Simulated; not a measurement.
## Do the potentials matter for GW? LiTaO3 (R3c) at Γ

Aim: G0W0 levels of LiTaO3 (R3c) at Γ with PAW set soft_1, hard PAW, norm-conserving and all-electron data.

Program: an electronic-structure code. Level of theory: G0W0 on PBE, plane waves, several kinds of atomic data. Results are calculated unless marked as measured.

Most raw output is cut from this account.

### 1. The structure

Symmetry: R3c, No. 161, trigonal system. The conventional cell has a = 5.154 Å, b = 5.154 Å, c = 13.783 Å, α = 90.00°, β = 90.00°, γ = 120.00°. Nearest to Li lie 6 O at 2.04 to 2.31 Å. Nearest to Ta lie 6 O at 1.91 to 2.07 Å. Nearest to O lie 2 Ta at 1.91 to 2.07 Å and 2 Li at 2.04 to 2.31 Å. Farther neighbours and most contacts between anions are not listed.

Coordinates:

```cif
data_structure
_symmetry_space_group_name_H-M 'P 1'
_symmetry_Int_Tables_number 1
_cell_length_a 5.4738
_cell_length_b 5.4738
_cell_length_c 5.4738
_cell_angle_alpha 56.171
_cell_angle_beta 56.171
_cell_angle_gamma 56.171
_cell_volume 105.69
loop_
_atom_site_label
_atom_site_type_symbol
_atom_site_fract_x
_atom_site_fract_y
_atom_site_fract_z
_atom_site_occupancy
Li1 Li 0.28080 0.28080 0.28080 1
Li2 Li 0.78080 0.78080 0.78080 1
Ta3 Ta 0.00090 0.00090 0.00090 1
Ta4 Ta 0.50090 0.50090 0.50090 1
O5 O 0.11927 0.36370 0.72643 1
O6 O 0.72643 0.11927 0.36370 1
O7 O 0.36370 0.72643 0.11927 1
O8 O 0.22643 0.86370 0.61927 1
O9 O 0.86370 0.61927 0.22643 1
O10 O 0.61927 0.22643 0.86370 1
```

The cell and positions come from the Crystallography Open Database and are kept as given unless a step says otherwise. Spin-orbit coupling is left out unless a step names it.

### 2. PAW set soft_1 data

Now the one-shot GW correction: screening in the RPA, then the self-energy of the levels asked for. This step takes PAW set soft_1 files.

This step: G0W0 on PBE, plane waves, PAW; PAW set soft_1.

Contents of input.yaml:

```yaml
crystal:
  lattice:
    - [2.577, 1.4878316437, 4.5943333333]
    - [-2.577, 1.4878316437, 4.5943333333]
    - [0.0, -2.9756632874, 4.5943333333]
  atoms:
    - { symbol: Li, position: [0.2808, 0.2808, 0.2808] }
    - { symbol: Li, position: [0.7808, 0.7808, 0.7808] }
    - { symbol: Ta, position: [0.0009, 0.0009, 0.0009] }
    - { symbol: Ta, position: [0.5009, 0.5009, 0.5009] }
    - { symbol: O, position: [0.11927, 0.3637, 0.72643] }
    - { symbol: O, position: [0.72643, 0.11927, 0.3637] }
    - { symbol: O, position: [0.3637, 0.72643, 0.11927] }
    - { symbol: O, position: [0.22643, 0.8637, 0.61927] }
    - { symbol: O, position: [0.8637, 0.61927, 0.22643] }
    - { symbol: O, position: [0.61927, 0.22643, 0.8637] }
kpoints:
  mp_grid: { grid: [2, 2, 2] }
hamiltonian:
  xc: pbe
  pseudopotentials: { kind: paw, paw: { folder: soft_1 } }
scf:
  occupations: { method: fixed }
gw:
  n_empty_bands: 440
  ecut_chi: 150.0
  qp_bands: [v6, c3]
  qp_kpoints: [[0, 0, 0]]
  screening: { model: contour_deformation }
```

Launch:

```bash
dft run input.yaml --threads 2 --pin off --max-ram 73728MiB --backend cuda --events-out ev --progress --plain --runs-dir out --devices 1 --max-vram 13GiB
```

The job ended after 7.5 s (1 × NVIDIA H100 80GB HBM3 (shared by 6 runs) with 2 threads of AMD EPYC 7R13 (Zen 3), shared host; peak memory 1.2 GiB; 5.2 s of CPU time).

Numbers from this step:

```
bands summed                                 : 474
RPA ε∞ on this mesh (eigenvalues)            : 4.934, 4.934, 5.275
plane waves in the screening matrix          : 453
q-points in the mesh                         : 8
least direct G0W0 gap on the computed points : 5.414 eV
```

### 3. Hard PAW data

This step: G0W0 on PBE, plane waves, PAW.

input.yaml, as its differences from that of step 2:

```diff
@@ -20,3 +20,3 @@
   xc: pbe
-  pseudopotentials: { kind: paw, paw: { folder: soft_1 } }
+  pseudopotentials: { kind: paw, source: dft }
 scf:
```

Wall time 8.9 s (1 × NVIDIA H100 80GB HBM3 (shared by 6 runs) with 2 threads); peak memory 1.5 GiB.

This step gave:

```yaml
bands_summed: 488
rpa_eps_infinity_on_this_mesh_eigenvalues: 4.965, 4.965, 5.308
plane_waves_in_the_screening_matrix: 453
q_points_in_the_mesh: 8
least_direct_g0w0_gap_on_the_computed_points: 5.394 eV
```

### 4. Norm-conserving data

This step: G0W0 on PBE, plane waves, norm-conserving pseudopotentials.

input.yaml, as its differences from that of step 3:

```diff
@@ -20,3 +20,3 @@
   xc: pbe
-  pseudopotentials: { kind: paw, source: dft }
+  pseudopotentials: { kind: nc }
 scf:
```

Elapsed: 10 s, on 1 × NVIDIA H100 80GB HBM3 (shared by 6 runs) with 2 threads; peak memory 1.6 GiB; 12 s of CPU time.

Numbers from this step:

- bands summed: 474
- RPA ε∞ on this mesh (eigenvalues): 4.931, 4.931, 5.275
- plane waves in the screening matrix: 453
- least direct G0W0 gap on the computed points: 5.379 eV

### 5. All-electron data

This step: G0W0 on PBE, plane waves, all-electron datasets made for the crystal.

input.yaml, as its differences from that of step 4:

```diff
@@ -20,3 +20,3 @@
   xc: pbe
-  pseudopotentials: { kind: nc }
+  pseudopotentials: { kind: all_electron }
 scf:
```

Elapsed: 33 s, on 1 × NVIDIA H100 80GB HBM3 (shared by 6 runs) with 2 threads; peak memory 5.2 GiB; 41 s of CPU time.

This step gave:

```yaml
bands_summed: 540
rpa_eps_infinity_on_this_mesh_eigenvalues: 4.966, 4.966, 5.310
plane_waves_in_the_screening_matrix: 453
least_direct_g0w0_gap_on_the_computed_points: 5.386 eV
```

### 6. The levels at Γ

PBE levels at Γ, in eV from the top filled level at Γ, which need not be the valence top:

| band | PAW set soft_1 | hard PAW | norm-conserving | all-electron |
| --- | --- | --- | --- | --- |
| v6 | -0.654 | -0.651 | -0.653 | -0.651 |
| v5 | -0.471 | -0.471 | -0.469 | -0.471 |
| v4 | -0.471 | -0.471 | -0.469 | -0.471 |
| v3 | -0.352 | -0.342 | -0.351 | -0.342 |
| v2 | 0.000 | 0.000 | 0.000 | 0.000 |
| v1 | 0.000 | 0.000 | 0.000 | 0.000 |
| c1 | 3.915 | 3.912 | 3.910 | 3.912 |
| c2 | 3.915 | 3.912 | 3.910 | 3.912 |
| c3 | 4.258 | 4.256 | 4.254 | 4.256 |

G0W0 levels at Γ, in eV from the top filled level at Γ, which need not be the valence top:

| band | PAW set soft_1 | hard PAW | norm-conserving | all-electron |
| --- | --- | --- | --- | --- |
| v6 | -0.717 | -0.712 | -0.715 | -0.712 |
| v5 | -0.499 | -0.497 | -0.497 | -0.498 |
| v4 | -0.499 | -0.497 | -0.497 | -0.498 |
| v3 | -0.379 | -0.369 | -0.376 | -0.367 |
| v2 | 0.000 | 0.000 | 0.000 | 0.000 |
| v1 | 0.000 | 0.000 | 0.000 | 0.000 |
| c1 | 5.414 | 5.394 | 5.379 | 5.386 |
| c2 | 5.414 | 5.394 | 5.379 | 5.386 |
| c3 | 5.760 | 5.741 | 5.728 | 5.734 |

Times are wall times on 1 × NVIDIA H100 80GB HBM3 (shared by 6 runs) with 2 threads of AMD EPYC 7R13 (Zen 3), shared host, good to a factor of about two.

| data | cutoff (eV) | plane waves | electrons | time | host memory (GiB) |
| --- | --- | --- | --- | --- | --- |
| PAW set soft_1 | 420 | 2079 | 68.0 | 7.5 s | 1.2 |
| hard PAW | 930 | 6791 | 96.0 | 8.9 s | 1.5 |
| norm-conserving | 1240 | 10527 | 68.0 | 10 s | 1.6 |
| all-electron | 3630 | 52515 | 200.0 | 33 s | 5.2 |

### 7. Results

```
PAW set soft_1  : direct gap at Γ 5.41 eV (start 3.91 eV)
hard PAW        : direct gap at Γ 5.39 eV (start 3.91 eV)
norm-conserving : direct gap at Γ 5.38 eV (start 3.91 eV)
all-electron    : direct gap at Γ 5.39 eV (start 3.91 eV)
settings        : 2×2×2 mesh, 440 empty bands, screening to 150 eV
```

In words: Against the all-electron run, the direct G0W0 gap at Γ differs by +0.03 eV (PAW set soft_1), +0.01 eV (hard PAW) and −0.01 eV (norm-conserving), and the starting gap by +0.003, +0.0001 and −0.002 eV. The largest difference in any level is +0.03 eV, for c1 on PAW set soft_1 data. All runs share mesh, empty bands and screening cutoff, which are modest; harder data converge more slowly in bands, so part of the differences is basis error. The many-body steps are scalar-relativistic: spin-orbit coupling is not in them.

[Paths, hosts, dates, memory and timing lines, banners, echoed tables and standing remarks are left out of the program output.]

[Logs are printed without paths, hosts, clocks, repeated set-up lines and the standing remarks that a program may print on its own settings, such as how far it seeks lower states.]

[Runs of the session that timed out or met a known fault of the program may be left out.]

[Cells called generated may have been cut or substituted from an entry of the Crystallography Open Database or the Materials Project.]

[Hosts, paths, dates, database ids (printed as entryN), source tags and the programs' standing remarks are cut or masked in the printed files.]
